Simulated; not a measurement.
# Cl_F in LiF (Fm-3m), charge +1, part 2 of 2

One charge state (+1) of a substitutional impurity in LiF (Fm-3m), run in a cell of 54 host atoms with 1 F taken out and 1 Cl put in.

Plane-wave PAW DFT, PBEsol; relaxation and single points of a defect supercell at fixed charge in a uniform background.

So far: Set-up; Geometry, PBEsol.

**2. Geometry, PBEsol (continued)**

Level of this step: plane-wave PAW DFT, PBEsol; relaxation of all atoms of a defect supercell at fixed charge in a uniform background; PAW set soft_1.

The steps of the relaxation:

```csv
step,energy less that of the first step (eV),largest force component (eV/Å)
1,0.0000,2.8524
2,-1.1052,1.9875
3,-2.0705,0.3013
4,-1.8750,0.4393
5,-2.2149,0.0422
6,-2.2165,0.0156
7,-2.2167,0.0127
8,-2.2171,0.0097
9,-2.2174,0.0167
10,-2.0836,0.4198
11,-2.2178,0.0188
12,-2.2184,0.0228
13,-2.2240,0.0376
14,-2.2255,0.0394
15,-2.2261,0.0385
16,-2.2273,0.0255
17,-2.2282,0.0177
18,-2.2298,0.0262
19,-2.2303,0.0174
20,-2.2307,0.0102
21,-2.2312,0.0087
```

Relaxation steps 4, 10 were tried and not accepted.

The atoms that moved most (Å, from the sites as typed, ahead of the random displacement, the mean shift of all atoms taken out):

```csv
atom,dx,dy,dz,length
Li35,0.261,0.010,0.094,0.278
Li45,-0.260,-0.010,-0.091,0.276
Li29,-0.095,0.002,-0.257,0.274
Li51,0.093,-0.002,0.256,0.273
Li47,0.012,0.232,-0.001,0.233
Li33,-0.012,-0.232,0.003,0.233
F12,-0.060,0.001,0.061,0.086
F44,0.059,-0.002,-0.060,0.084
```

The largest force component ends at 0.0087 eV/Å, within the tolerance of 0.02 eV/Å. The energy fell by 2.23 eV, counted from the randomly displaced start.

Neighbours of Cl28 at the end:

```csv
atom,distance (Å)
Li47,2.235
Li33,2.236
Li29,2.261
Li51,2.263
Li35,2.265
Li45,2.267
F12,2.745
F44,2.751
```

**3. Single point**

The relaxed structure is kept and the sampling changed to a 2×2×2 shifted mesh. This run also reports how far each state near the gap is spread, and the spin density at the nuclei.

The sampling is now a 2×2×2 shifted mesh.

Input file qp1_M1.point/input.yaml:

```yaml
crystal:
  checkpoint: "../qp1_M1.relax_smeared.run"
  host: checkpoint
total_charge: 1
basis:
  ecutwfc: 420
  xc_grid: 2
hamiltonian:
  xc: pbesol
  pseudopotentials: { kind: paw, paw: { folder: soft_1 }, xc_functional: pbe }
kpoints:
  mp_grid: { grid: [2, 2, 2], shift: [0.5, 0.5, 0.5] }
magnetization:
  spin_polarized: true
  initial_magnetization: 1
  spin_locking: { lock_magnetization: hard }
scf:
  occupations: { method: fermi_dirac, width: 0.01 }
  max_iter: 100
output:
  forces: true
  eigenvalues: true
  charged_corrections:
    epsilon: 2.09
    static_epsilon: 9.46
    defect_position: [0.5, 0.5, 0.5]
  eigenstates: { localisation: true }
  populations: true
  efg: {}
checkpoint:
  read: "../qp1_M1.relax_smeared.run"
  write: "../qp1_M1.point.run"
  compress: false
  write_wavefunctions: false
  write_every: 100000
```

Command:

```sh
> dft run input.yaml --threads 4 --pin off --max-ram 7536MiB --backend cpu --events-out ev --progress --plain --runs-dir out
```

Numbers of over 12 decimals in the logs are rounded to 6 here.

Log:

```text
[...]
crystal.checkpoint: the structure is that of <dir>, a `relax` run, at its step 21: its result, under pbesol at a charge of 1 e; 54 atoms read, 0 with a starting moment; crystal.structure_sha256 for this input is
[...]
Crystal: 54 atoms, lattice volume = 434.138 Å³
Basis set: ecut = 420 eV, 8441 PW (Γ), exchange–correlation on 120×120×120 points (8 copies of the dense FFT grid, shifted against one another)
Bands: 189, of which v1, the nominal top of the filled ones, is band 135 counted from 1 (134 counted from 0)
Symmetry: 1 space group operations
[...]
k-points: 4 of 8 (time reversal used)
[...]
Stability of the state it starts from, as read at its close in the collinear treatment: not read negative (Ritz values of 1 − χ₀K, real part plus size of imaginary part, from 0.98 to 1.1, by its mixing steps under no symmetry); [...]
Starting moments: Σ|m| = 1 μB on 54 of 54 sites; this step starts from the density that it was given
[...]
iter 1 solved again at ethr=2.53e-5 eV; its pass at ethr=3.10e-3 eV (dr2=6.82e-2 eV) is discarded
SCF iter   1: F=—  HF=-27438.606236 eV  |F-HF|=—  |Δ(HF+E_count)|=         —  Δρ=4.32e-3 (↑5.05e-4 ↓4.32e-3)  dr2=6.91e-2  dr2_m=1.83e-2  M=1.000 μB ∫|m|=1.057 μB  β_m=0.30  ethr=2.53e-5  ⟨swp⟩=15.0  Hψ=13738  notcnv=0  defer=9
[...]
spin=Collinear: Kerker preconditioning applied to the charge; magnetization (m = ρ↑ − ρ↓) channel mixes plain (no charge-response kernel on spin).
SCF iter   2: F=—  HF=-27438.601862 eV  |F-HF|=—  |Δ(HF+E_count)|=   4.37e-3  Δρ=2.25e-3 (↑5.16e-4 ↓2.25e-3)  dr2=2.11e-2  dr2_m=5.78e-3  M=1.000 μB ∫|m|=1.056 μB  β_m=0.45  ethr=2.53e-5  ⟨swp⟩=2.4  Hψ=2175  notcnv=0  defer=206
[...]
SCF iter  11: F=-27438.599656 eV  HF=-27438.599656 eV  |F-HF|=4.93e-9  |Δ(HF+E_count)|=   3.39e-9  Δρ=9.87e-7 (↑5.42e-7 ↓9.87e-7)  dr2=6.08e-9  dr2_m=4.32e-10  M=1.000 μB ∫|m|=1.056 μB  ethr=3.00e-12  ⟨swp⟩=2.0  Hψ=2620  notcnv=0
SCF 1 converged in 11 iterations: F = -27438.599656 eV  dr2 = 6.08e-9
[...]
SCF converged after 11 iterations
[...]
Magnetization: 1.0000 μB (135.0000 up, 134.0000 down)
Absolute magnetization: 1.0557 μB (∫|ρ↑−ρ↓|, with the PAW one-centre terms)
[...]
Per-site moments (μB) at R_I (Å): [(1.4153236609126128e-5, 0.806252), (0.00637428, 0.812182), (3.0140138106718857e-5, 0.820118), [... 51 left out ...]
Free energy (F): -27438.599656 eV
[...]
Internal energy: -27438.597441 eV  (E = F + TS)
E sigma→0 (E₀):  -27438.598549 eV
Entropy (-TS):   -0.002215 eV (-0.041 meV/atom)
Fermi energy:    1.805707 (↑ 6.158301, ↓ 1.805707) eV
[...]
--- Forces (eV/Å), atoms counted from 1 ---
  atom   1  Li     0.00054285     0.00047409    -0.00078856
  atom   2  F     -0.01575517     0.02987791    -0.01143496
  [... 9 atoms left out ...]
  atom  12  F      0.03263242     0.00058416    -0.03335126
  [... 15 atoms left out ...]
  atom  28  Cl    -0.00092777    -0.00138335     0.00617887
  atom  29  Li     0.05975062    -0.02444477     0.02248057
  [... 3 atoms left out ...]
  atom  33  Li    -0.01120759    -0.02640546    -0.02732874
  [... 1 atom left out ...]
  atom  35  Li    -0.04166370     0.01430258    -0.05928450
  [... 8 atoms left out ...]
  atom  44  F     -0.03085042    -0.00012456     0.03431772
  atom  45  Li     0.04084457    -0.01423774     0.05643000
  atom  46  F      0.01041534     0.02278813    -0.00263664
  atom  47  Li     0.01098817     0.02705057     0.02433045
  [... 3 atoms left out ...]
  atom  51  Li    -0.05942030     0.02493640    -0.02617394
  [... 3 atoms left out ...]
  max |Σ_I F_I| component: 1.42e-7 eV/Å
--- PAW observables at the nuclei: V_zz in 10²¹ V/m², potentials from the cell's mean, atoms counted from 1 ---
  [... 22 lines on atoms farther from the defect left out ...]
  atom  12  F  V_zz =    +5.129686   η = 0.2355   by run symmetry: allowed
            electrostatic potential = -734.651250 V   contact ρ = 3116.105549 e/Å³   contact ρ_s (e/Å³): all electrons +0.084451, valence +0.283398
  [... 30 lines on atoms farther from the defect left out ...]
  atom  28  Cl V_zz =   +24.423094   η = 0.2561   by run symmetry: allowed
[...]
atom  29  Li V_zz =    +0.042047   η = 0.6704   by run symmetry: allowed
[...]
atom  33  Li V_zz =    -0.009743   η = 0.7939   by run symmetry: allowed
[...]
atom  35  Li V_zz =    +0.042669   η = 0.6363   by run symmetry: allowed
[...]
atom  44  F  V_zz =    +5.052720   η = 0.2394   by run symmetry: allowed
[...]
atom  45  Li V_zz =    +0.042390   η = 0.5967   by run symmetry: allowed
[...]
atom  46  F  V_zz =    -0.750278   η = 0.3109   by run symmetry: allowed
[...]
atom  47  Li V_zz =    -0.009975   η = 0.6515   by run symmetry: allowed
[...]
atom  51  Li V_zz =    +0.041835   η = 0.6480   by run symmetry: allowed
[...]
--- Charged-cell corrections in eV (Makov–Payne, q = +1.000 e, ε = 2.090 of the electrons, 9.460 with the ions) ---
[...]
E_corr1          = +1.314032  (monopole, q²α_M/2εL)
  F Makov-Payne    = n/a  (the rows are of the electrons' constant alone; dft place-levels tells what screens the charge)
[...]
--- Band table (eV; the first three rows and the last of 8) ---
[...]
[... further k-points left out ...]
--- Löwdin populations: 54 sites ---
  site symbol       q [e]    m [muB]
     0     Li      2.2163    -0.0000
     1      F      7.7114     0.0068
  [... 9 atoms left out ...]
    11      F      7.6403     0.1079
  [... 15 atoms left out ...]
    27     Cl      7.1661     0.5115
    28     Li      2.2322    -0.0011
  [... 3 atoms left out ...]
    32     Li      2.2331    -0.0013
  [... 1 atom left out ...]
    34     Li      2.2321    -0.0011
  [... 8 atoms left out ...]
    43      F      7.6415     0.1062
    44     Li      2.2321    -0.0011
    45      F      7.7002     0.0249
    46     Li      2.2331    -0.0013
  [... 3 atoms left out ...]
    50     Li      2.2322    -0.0011
  [... 3 atoms left out ...]
  spilling = 0.005812 (of n_electrons = 269.000000)
```

The job ended after 76 s (4 threads of Arm Neoverse V1, shared host; peak memory 2 GiB).

In the SCF lines HF is the Harris–Foulkes energy and dr2 the Hartree energy of the density residual, in eV; the loop may stop once dr2 is under the threshold and the program's other checks hold. Hψ counts applications of the Hamiltonian.

Under PBEsol at a 2×2×2 shifted mesh the largest force component on this structure is 0.06 eV/Å.

From eigenstates.tsv, first k-point; energies on the run's zero. The participation number counts the atoms that a state is spread over, of 54; bands count from 0.

```csv
spin,band,energy (eV),occupation,participation,largest share on,share
down,128,1.121,1.00,19.5,F2,0.10
down,129,1.139,1.00,15.7,F2,0.12
down,130,1.197,1.00,17.9,F48,0.09
down,131,1.209,1.00,20.0,F48,0.07
down,132,1.635,1.00,4.7,Cl28,0.42
down,133,1.788,0.86,4.9,Cl28,0.40
down,134,1.973,0.00,4.1,Cl28,0.45
down,135,10.746,0.00,52.5,Li13,0.03
down,136,11.580,0.00,45.7,Cl28,0.05
down,137,11.834,0.00,38.7,Cl28,0.07
down,138,11.883,0.00,37.1,Cl28,0.07
up,129,1.111,1.00,16.9,F2,0.11
up,130,1.171,1.00,18.9,F36,0.08
up,131,1.195,1.00,19.7,F48,0.08
up,132,1.439,1.00,7.8,Cl28,0.30
up,133,1.494,1.00,5.5,Cl28,0.38
up,134,1.579,1.00,5.8,Cl28,0.36
up,135,10.736,0.00,52.5,Li13,0.03
up,136,11.560,0.00,44.6,Cl28,0.05
up,137,11.797,0.00,37.1,Cl28,0.08
up,138,11.832,0.00,33.7,Cl28,0.09
up,139,11.881,0.00,45.7,Li27,0.03
```

Löwdin populations of the atoms near the centre, and their excess over far atoms of the same element, which can also hold differences between inequivalent host sites (the log counts sites from 0):

```csv
atom,distance from the centre (Å),electrons,excess
Cl28,0.00,7.166,-
Li47,2.23,2.233,0.016
Li33,2.24,2.233,0.016
Li51,2.26,2.232,0.015
Li29,2.26,2.232,0.015
Li35,2.27,2.232,0.015
Li45,2.27,2.232,0.015
F12,2.75,7.640,-0.075
```

The largest moments in the atoms' spheres: Cl28 0.37, F12 0.10, F44 0.10, F40 0.04, F16 0.04, F24 0.03 μB.

Contact couplings A = (2/3) μ0 ge μB gN μN ρs / (2S h), for each element's most abundant magnetic isotope:

```csv
atom,isotope,distance from the centre (Å),contact spin density (e/Å³),A (MHz)
F12,19F,2.75,0.0845,52.7
F44,19F,2.75,0.0826,51.5
Cl28,35Cl,0.00,0.158,10.3
F40,19F,2.85,0.0152,9.5
F16,19F,2.86,0.0151,9.4
F24,19F,2.86,0.0109,6.8
F32,19F,2.86,0.0109,6.8
F46,19F,2.85,0.0101,6.3
F10,19F,2.86,0.0100,6.3
F26,19F,2.86,0.00688,4.3
```

From the caveats of place-levels on the PBEsol run of this state at a 2×2×2 shifted mesh, each cut to its opening words:

- charge +1 (1 μB): it parts from the run at its places by a charge that spreads by about 1.5 Å along one vector (1.2 Å or more is wide), by its potential at epsilon 2.09, taken [...]
- charge +1 (1 μB): its alignment with the host at atomic sites is doubtful: the cell is too small to show whether the defect's potential has decayed: take a larger one

**4. Results**

- charge: +1
- total moment: 1.00 μB, locked in the input
- energy gained in the first finished relaxation of this state as set up: 2.23 eV, from the randomly displaced start
- largest displacement from the ideal sites: 0.28 Å
- neighbours of Cl28: Li 2.24, Li 2.24, Li 2.26, Li 2.26, Li 2.27, Li 2.27 Å
- correction by place-levels, image charge and alignment (PBEsol): 0.58 eV
- move of Cl28 off its site: 0.00 Å
- states at the filling edge: filled in part
- largest moment in an atom's sphere: 0.37 μB on Cl28

**Reading.** At charge +1 the cell relaxes by 2.23 eV from its start (a figure that depends in part on that start) in its first finished relaxation; after the last one (PBEsol) atoms stand up to 0.28 Å from the ideal sites. place-levels (PBEsol) holds charge +1 at 1 μB, and puts (+1/0) at 0.44 eV above the valence top, with a gap of 9.06 eV. The energy fell by 2.231 eV from the randomly displaced start; against the sites as typed, Li35 ends farthest off, by 0.28 Å, once the mean shift is taken out. Against a neutral run at the same places, place-levels reads the difference in charge as wide (1.51 Å where it is widest against the cell, wide from 1.20 Å); the carrier so read can be that of either run. Under PBEsol at a 2×2×2 shifted mesh, some levels at the filling edge are filled in part, under a smearing of 0.01 eV. Fixed occupations did not converge here, and a width of 0.01 eV did. What this leaves open: the images are only 8.5 Å apart; PBEsol makes the gap too small and tends to spread out bound carriers.

[Logs are printed without paths, hosts, clocks, repeated set-up lines and the standing remarks that a program may print on its own settings, such as how far it seeks lower states.]

[Hosts, paths, dates, database ids (printed as entryN), source tags and the programs' standing remarks are cut or masked in the printed files.]

[A defect's name tells the site on which it was built; relaxed atoms can leave that site.]

[For some hosts the program warned that the k-mesh of the response run may be too coarse for force constants and the static dielectric constant; such warnings are not shown here.]
